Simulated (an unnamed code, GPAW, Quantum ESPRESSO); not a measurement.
# Bands by layer and vacuum level of monolayer TaSeS, part 4 of 7

Wanted: the bands by layer, the work function or ionisation potential, and valence spectra of monolayer TaSeS.

unnamed code, Quantum ESPRESSO 7.5 and GPAW 26.7.0; DFT, PBEsol, plane-wave PAW, default files, scalar-relativistic (the session's first sound run).

So far, work function, upper face (eV): 5.04 in steps 3, 4 and 5.

## 6. Quantum ESPRESSO: self-consistent run

This step: DFT, PBEsol, plane waves, ultrasoft GBRV pseudopotentials, scalar-relativistic (Quantum ESPRESSO 7.5).

The main run's cell is run in Quantum ESPRESSO, with other potentials, to see which digits hang on the program.

scf.in

```
&control
  calculation = 'scf'
  prefix = 'pes'
  outdir = './tmp'
  pseudo_dir = './pp'
  tprnfor = .true.
  tefield = .true.
  dipfield = .true.
/
&system
  ibrav = 0
  nat = 3
  ntyp = 3
  ecutwfc = 40.0
  ecutrho = 200.0
  occupations = 'smearing'
  nbnd = 21
  smearing = 'fd'
  degauss = 0.00367
  nspin = 2
  starting_magnetization(2) = -0.046
  edir = 3
  emaxpos = 0.98
  eopreg = 0.04
  eamp = 0.0
/
&electrons
  conv_thr = 1.8e-08
  mixing_beta = 0.3
  electron_maxstep = 120
  mixing_mode = 'local-TF'
/
ATOMIC_SPECIES
S 32.0600 s_pbesol_v1.4.uspp.F.UPF
Ta 180.9479 ta_pbesol_v1.uspp.F.UPF
Se 78.9710 se_pbesol_v1.uspp.F.UPF
CELL_PARAMETERS angstrom
 3.433327768 0.000000000 0.000000000
 -1.716663884 2.973349067 0.000000000
 0.000000000 0.000000000 18.210131721
ATOMIC_POSITIONS crystal
S 0.333333333 0.666666667 0.585914745
Ta -0.000000000 -0.000000000 0.505568041
Se 0.666666667 0.333333333 0.414103687
K_POINTS automatic
12 12 1 0 0 0
```

On the command line:

```
OMP_NUM_THREADS=1 mpirun -n 4 pw.x -nk 4 -in scf.in > scf.out
```

Output:

```text
Program PWSCF v.7.5 starts

     This program is part of the open-source Quantum ESPRESSO suite
     for quantum simulation of materials; please cite
         "P. Giannozzi et al., J. Phys.:Condens. Matter 21 395502 (2009);
         "P. Giannozzi et al., J. Phys.:Condens. Matter 29 465901 (2017);
         "P. Giannozzi et al., J. Chem. Phys. 152 154105 (2020);
          URL
     in publications or presentations arising from this work. More details at

     Parallel version (MPI & OpenMP), running on       4 processor cores
     Number of MPI processes:                 4
     Threads/MPI process:                     1

     MPI processes distributed on     1 nodes
     62378 MiB available memory on the printing compute node when the environment starts

     Current dimensions of program PWSCF are:
     Max number of different atomic species (ntypx) = 10
     Max number of k-points (npk) =  40000
     Max angular momentum in pseudopotentials (lmaxx) =  4
     Presently no symmetry can be used with electric field

     K-points division:     npool     =       4
     Subspace diagonalization in iterative solution of the eigenvalue problem:
     a serial algorithm will be used

     G-vector sticks info
     --------------------
     sticks:   dense  smooth     PW     G-vecs:    dense   smooth      PW
     Sum         583     463    151                60161    42829    8221

     Using Slab Decomposition

     bravais-lattice index     =            0
     lattice parameter (alat)  =       6.4880  a.u.
     unit-cell volume          =    1254.5005 (a.u.)^3
     number of atoms/cell      =            3
     number of atomic types    =            3
     number of electrons       =        25.00
     number of Kohn-Sham states=           21
     kinetic-energy cutoff     =      40.0000  Ry
     charge density cutoff     =     200.0000  Ry
     scf convergence threshold =      1.8E-08
     mixing beta               =       0.3000
     number of iterations used =            8  local-TF  mixing
     Exchange-correlation= SLA  PW   PSX  PSC
                           (   1   4  10   8   0   0   0)

     celldm(1)=   6.488049  celldm(2)=   0.000000  celldm(3)=   0.000000
     celldm(4)=   0.000000  celldm(5)=   0.000000  celldm(6)=   0.000000

     crystal axes: (cart. coord. in units of alat)
               a(1) = (   1.000000   0.000000   0.000000 )
               a(2) = (  -0.500000   0.866025   0.000000 )
               a(3) = (   0.000000   0.000000   5.303930 )

     reciprocal axes: (cart. coord. in units 2 pi/alat)
               b(1) = (  1.000000  0.577350 -0.000000 )
               b(2) = (  0.000000  1.154701  0.000000 )
               b(3) = (  0.000000 -0.000000  0.188539 )

     PseudoPot. # 1 for S  read from file:
     ./pp/s_pbesol_v1.4.uspp.F.UPF
     Pseudo is Ultrasoft + core correction, Zval =  6.0
     Generated by new atomic code, or converted to UPF format
     Using radial grid of  907 points,  6 beta functions with:
                l(1) =   0
                l(2) =   0
                l(3) =   1
                l(4) =   1
                l(5) =   2
                l(6) =   2
     Q(r) pseudized with  8 coefficients,  rinner =    1.300   1.300   1.300
                                                       1.300   1.300

     PseudoPot. # 2 for Ta read from file:
     ./pp/ta_pbesol_v1.uspp.F.UPF
     Pseudo is Ultrasoft + core correction, Zval = 13.0
     Generated by new atomic code, or converted to UPF format
     Using radial grid of  921 points,  7 beta functions with:
                l(1) =   0
                l(2) =   0
                l(3) =   1
                l(4) =   1
                l(5) =   2
                l(6) =   2
                l(7) =   3
     Q(r) pseudized with  6 coefficients,  rinner =    1.300   1.300   1.300
                                                       1.300   1.300   1.300
                                                       1.300

     PseudoPot. # 3 for Se read from file:
     ./pp/se_pbesol_v1.uspp.F.UPF
     Pseudo is Ultrasoft + core correction, Zval =  6.0
     Generated by new atomic code, or converted to UPF format
     Using radial grid of  877 points,  6 beta functions with:
                l(1) =   0
                l(2) =   0
                l(3) =   1
                l(4) =   1
                l(5) =   2
                l(6) =   2
     Q(r) pseudized with  8 coefficients,  rinner =    1.300   1.300   1.300
                                                       1.300   1.300

     atomic species   valence    mass     pseudopotential
     S                 6.00    32.06000     S ( 1.00)
     Ta               13.00   180.94790     Ta( 1.00)
     Se                6.00    78.97100     Se( 1.00)

     Starting magnetic structure
     atomic species   magnetization
     S               0.000
     Ta             -0.046
     Se              0.000

     No symmetry found

   Cartesian axes

     site n.     atom                  positions (alat units)
         1        S      tau(   1) = (  -0.0000000   0.5773503   3.1076511  )
         2        Ta     tau(   2) = (   0.0000000   0.0000000   2.6814977  )
         3        Se     tau(   3) = (   0.5000000   0.2886751   2.1963772  )

     number of k points=    74  Fermi-Dirac smearing, width (Ry)=  0.0037
                       cart. coord. in units 2pi/alat
        k(    1) = (   0.0000000   0.0000000   0.0000000), wk =   0.0069444
        k(    2) = (   0.0000000   0.0962250   0.0000000), wk =   0.0138889
        k(    3) = (   0.0000000   0.1924501   0.0000000), wk =   0.0138889
        k(    4) = (   0.0000000   0.2886751   0.0000000), wk =   0.0138889
        k(    5) = (   0.0000000   0.3849002   0.0000000), wk =   0.0138889
        k(    6) = (   0.0000000   0.4811252   0.0000000), wk =   0.0138889
        k(    7) = (   0.0000000  -0.5773503   0.0000000), wk =   0.0069444
        k(    8) = (   0.0833333   0.0481125   0.0000000), wk =   0.0138889
        k(    9) = (   0.0833333   0.1443376   0.0000000), wk =   0.0138889
        k(   10) = (   0.0833333   0.2405626   0.0000000), wk =   0.0138889
        k(   11) = (   0.0833333   0.3367877   0.0000000), wk =   0.0138889
        k(   12) = (   0.0833333   0.4330127   0.0000000), wk =   0.0138889
        k(   13) = (   0.0833333   0.5292377   0.0000000), wk =   0.0138889
        k(   14) = (   0.0833333  -0.5292377   0.0000000), wk =   0.0138889
        k(   15) = (   0.0833333  -0.4330127   0.0000000), wk =   0.0138889
[...]
absolute magnetization    =     0.00 Bohr mag/cell

     iteration #  9     ecut=    40.00 Ry     beta= 0.30
     Davidson diagonalization with overlap
     ethr =  1.08E-06,  avg # of iterations =  2.1

     negative rho (up, down):  4.825E-02 4.825E-02

[...]

     total energy              =    -209.26911688 Ry
     estimated scf accuracy    <       0.00010324 Ry

     total magnetization       =     0.01 Bohr mag/cell
     absolute magnetization    =     0.01 Bohr mag/cell

     iteration # 10     ecut=    40.00 Ry     beta= 0.30
     Davidson diagonalization with overlap
     ethr =  4.13E-07,  avg # of iterations =  7.1

     negative rho (up, down):  4.801E-02 4.799E-02

[...]

     total energy              =    -209.26912444 Ry
     estimated scf accuracy    <       0.00001394 Ry

     total magnetization       =     0.00 Bohr mag/cell
     absolute magnetization    =     0.00 Bohr mag/cell

     iteration # 11     ecut=    40.00 Ry     beta= 0.30
     Davidson diagonalization with overlap
     ethr =  5.58E-08,  avg # of iterations =  4.4

     negative rho (up, down):  4.790E-02 4.788E-02

[...]

     total energy              =    -209.26913502 Ry
     estimated scf accuracy    <       0.00000648 Ry

     total magnetization       =     0.00 Bohr mag/cell
     absolute magnetization    =     0.00 Bohr mag/cell

     iteration # 12     ecut=    40.00 Ry     beta= 0.30
     Davidson diagonalization with overlap
     ethr =  2.59E-08,  avg # of iterations =  4.8

     negative rho (up, down):  4.794E-02 4.793E-02

[...]

     total energy              =    -209.26913782 Ry
     estimated scf accuracy    <       0.00000461 Ry

     total magnetization       =     0.00 Bohr mag/cell
     absolute magnetization    =     0.00 Bohr mag/cell

     iteration # 13     ecut=    40.00 Ry     beta= 0.30
     Davidson diagonalization with overlap
     ethr =  1.84E-08,  avg # of iterations =  1.1

     negative rho (up, down):  4.798E-02 4.797E-02

     Adding external electric field

     Computed dipole along edir(3) :
        Dipole               -0.0392 Ry au,         -0.0996 Debye
        Dipole field         -0.0004 Ry au,

        Potential amp.        0.0259 Ry
        Total length         33.0357 bohr

     Adding external electric field

     Computed dipole along edir(3) :
        Dipole               -0.0392 Ry au,         -0.0996 Debye
        Dipole field         -0.0004 Ry au,

        Potential amp.        0.0259 Ry
        Total length         33.0357 bohr

     total energy              =    -209.26913838 Ry
     estimated scf accuracy    <       0.00000183 Ry

     total magnetization       =     0.00 Bohr mag/cell
     absolute magnetization    =     0.00 Bohr mag/cell

     iteration # 14     ecut=    40.00 Ry     beta= 0.30
     Davidson diagonalization with overlap
     ethr =  7.34E-09,  avg # of iterations =  2.1

     negative rho (up, down):  4.799E-02 4.799E-02

     Adding external electric field

     Computed dipole along edir(3) :
        Dipole               -0.0396 Ry au,         -0.1006 Debye
        Dipole field         -0.0004 Ry au,

        Potential amp.        0.0262 Ry
        Total length         33.0357 bohr

     Adding external electric field

     Computed dipole along edir(3) :
        Dipole               -0.0396 Ry au,         -0.1006 Debye
        Dipole field         -0.0004 Ry au,

        Potential amp.        0.0262 Ry
        Total length         33.0357 bohr

     total energy              =    -209.26913910 Ry
     estimated scf accuracy    <       0.00000020 Ry

     total magnetization       =     0.00 Bohr mag/cell
     absolute magnetization    =     0.00 Bohr mag/cell

     iteration # 15     ecut=    40.00 Ry     beta= 0.30
     Davidson diagonalization with overlap
     ethr =  8.09E-10,  avg # of iterations =  2.2

     negative rho (up, down):  4.799E-02 4.799E-02

     Adding external electric field

     Computed dipole along edir(3) :
        Dipole               -0.0396 Ry au,         -0.1005 Debye
        Dipole field         -0.0004 Ry au,

        Potential amp.        0.0262 Ry
        Total length         33.0357 bohr

     Adding external electric field

     Computed dipole along edir(3) :
        Dipole               -0.0396 Ry au,         -0.1005 Debye
        Dipole field         -0.0004 Ry au,

        Potential amp.        0.0262 Ry
        Total length         33.0357 bohr

     total energy              =    -209.26913915 Ry
     estimated scf accuracy    <       0.00000003 Ry

     total magnetization       =     0.00 Bohr mag/cell
     absolute magnetization    =     0.00 Bohr mag/cell

     iteration # 16     ecut=    40.00 Ry     beta= 0.30
     Davidson diagonalization with overlap
     ethr =  1.28E-10,  avg # of iterations =  2.3

     negative rho (up, down):  4.799E-02 4.799E-02

     Adding external electric field

     Computed dipole along edir(3) :
        Dipole               -0.0396 Ry au,         -0.1007 Debye
        Dipole field         -0.0004 Ry au,

        Potential amp.        0.0262 Ry
        Total length         33.0357 bohr

     Adding external electric field

     Computed dipole along edir(3) :
        Dipole               -0.0396 Ry au,         -0.1007 Debye
        Dipole field         -0.0004 Ry au,

        Potential amp.        0.0262 Ry
        Total length         33.0357 bohr

     Magnetic moment per site  (integrated on atomic sphere of radius R)
     atom   1 (R=0.296)  charge=  4.3066  magn= -0.0000
     atom   2 (R=0.296)  charge=  9.5533  magn=  0.0001
     atom   3 (R=0.311)  charge=  4.0286  magn= -0.0000

     End of self-consistent calculation

     Number of k-points >= 100: set verbosity='high' to print the bands.

     the Fermi energy is     0.1606 ev

!    total energy              =    -209.26913918 Ry
     estimated scf accuracy    <          4.5E-09 Ry
     smearing contrib. (-TS)   =      -0.00099483 Ry
     internal energy E=F+TS    =    -209.26814435 Ry

     The total energy is F=E-TS. E is the sum of the following terms:
     one-electron contribution =    -759.94601590 Ry
     hartree contribution      =     380.16939034 Ry
     xc contribution           =     -79.78887848 Ry
     ewald contribution        =     250.29734398 Ry
     electric field correction =       0.00001571 Ry

     total magnetization       =     0.00 Bohr mag/cell
     absolute magnetization    =     0.00 Bohr mag/cell

     convergence has been achieved in  16 iterations

     negative rho (up, down):  4.799E-02 4.799E-02

     Forces acting on atoms (cartesian axes, Ry/au):

     atom    1 type  1   force =     0.00000005   -0.00000003    0.00143957
     atom    2 type  2   force =     0.00000004   -0.00000004    0.00108224
     atom    3 type  3   force =    -0.00000009    0.00000007   -0.00252181

     Total force =     0.003099     Total SCF correction =     0.000131

     XML data file, charge density, pseudopotentials, collected wavefunctions

     Called by init_run:

     Called by electrons:

     Called by c_bands:

     Called by *egterg:

     Called by h_psi:

     General routines

     Parallel routines

=------------------------------------------------------------------------------=
   JOB DONE.
=------------------------------------------------------------------------------=
```

This step gave:

| Item | Value |
| --- | --- |
| free energy | -2847.2517 eV |
| Fermi energy | 0.1606 eV |

## 7. Quantum ESPRESSO: planar potential

pp.x writes the bare plus Hartree potential and average.x takes its planar mean, whose flat part in the vacuum is the vacuum level.

pp.in

```
&inputpp
  prefix = 'pes'
  outdir = './tmp'
  filplot = 'v.dat'
  plot_num = 11
/
```

average.in

```
1
v.dat
1.0
400
3
3.779
```

On the command line:

```
OMP_NUM_THREADS=1 pp.x -in pp.in > pp.out
OMP_NUM_THREADS=1 average.x < average.in > average.out
```

Output:

```text
[banner, memory and clock lines left out]
Program POST-PROC v.7.5 starts

          URL

     ./tmp/pes.save/

     IMPORTANT: XC functional enforced from input :
     Exchange-correlation= PBESOL
                           (   1   4  10   8   0   0   0)
     Any further DFT definition will be discarded
     Please, verify this is what you really want

     G-vector sticks info

     negative rho (up, down):  4.799E-02 4.799E-02

     Adding external electric field

     Computed dipole along edir(3) :
        Dipole               -0.0396 Ry au,         -0.1007 Debye
        Dipole field         -0.0004 Ry au,

        Potential amp.        0.0262 Ry
        Total length         33.0357 bohr

     Adding external electric field

     Computed dipole along edir(3) :
        Dipole               -0.0396 Ry au,         -0.1007 Debye
        Dipole field         -0.0004 Ry au,

        Potential amp.        0.0262 Ry
        Total length         33.0357 bohr

     Calling punch_plot, plot_num =  11

     Adding external electric field

     Computed dipole along edir(3) :
        Dipole               -0.0396 Ry au,         -0.1007 Debye
        Dipole field         -0.0004 Ry au,

        Potential amp.        0.0262 Ry
        Total length         33.0357 bohr

     Writing data to file  v.dat
     Message from routine chdens:
     namelist plot not found or invalid, exiting

Note: The following floating-point exceptions are signalling: IEEE_DENORMAL
```

Numbers from this step:

```yaml
work_function_upper_face: 5.034 eV
work_function_lower_face: 4.662 eV
```

From the Fermi level. Planar mean, electrostatic potential against z:

| z (Å) | planar mean, electrostatic potential (eV) |
| --- | --- |
| 0 | 4.85 |
| 1 | 4.66 |
| 2 | 4.66 |
| 3 | 4.66 |
| 4 | 4.66 |
| 5 | 4.64 |
| 6 | 4.20 |
| 7 | -4.94 |
| 8 | -9.26 |
| 9 | -6.79 |
| 10 | -6.85 |
| 11 | -7.41 |
| 12 | 4.40 |
| 13 | 5.01 |
| 14 | 5.03 |
| 15 | 5.03 |
| 16 | 5.03 |
| 17 | 5.03 |
| 18 | 4.95 |

(Continued in part 5 of 7.)

[Logs are printed without paths, hosts, clocks, repeated set-up lines and the standing remarks that a program may print on its own settings, such as how far it seeks lower states.]

[Hosts, paths, dates, database ids (printed as entryN), source tags and the programs' standing remarks are cut or masked in the printed files.]

[Maps of the electrostatic potential energy from the unnamed code leave out the sawtooth potential of an applied field or a dipole correction, so their vacuum need not be flat; work functions include it.]
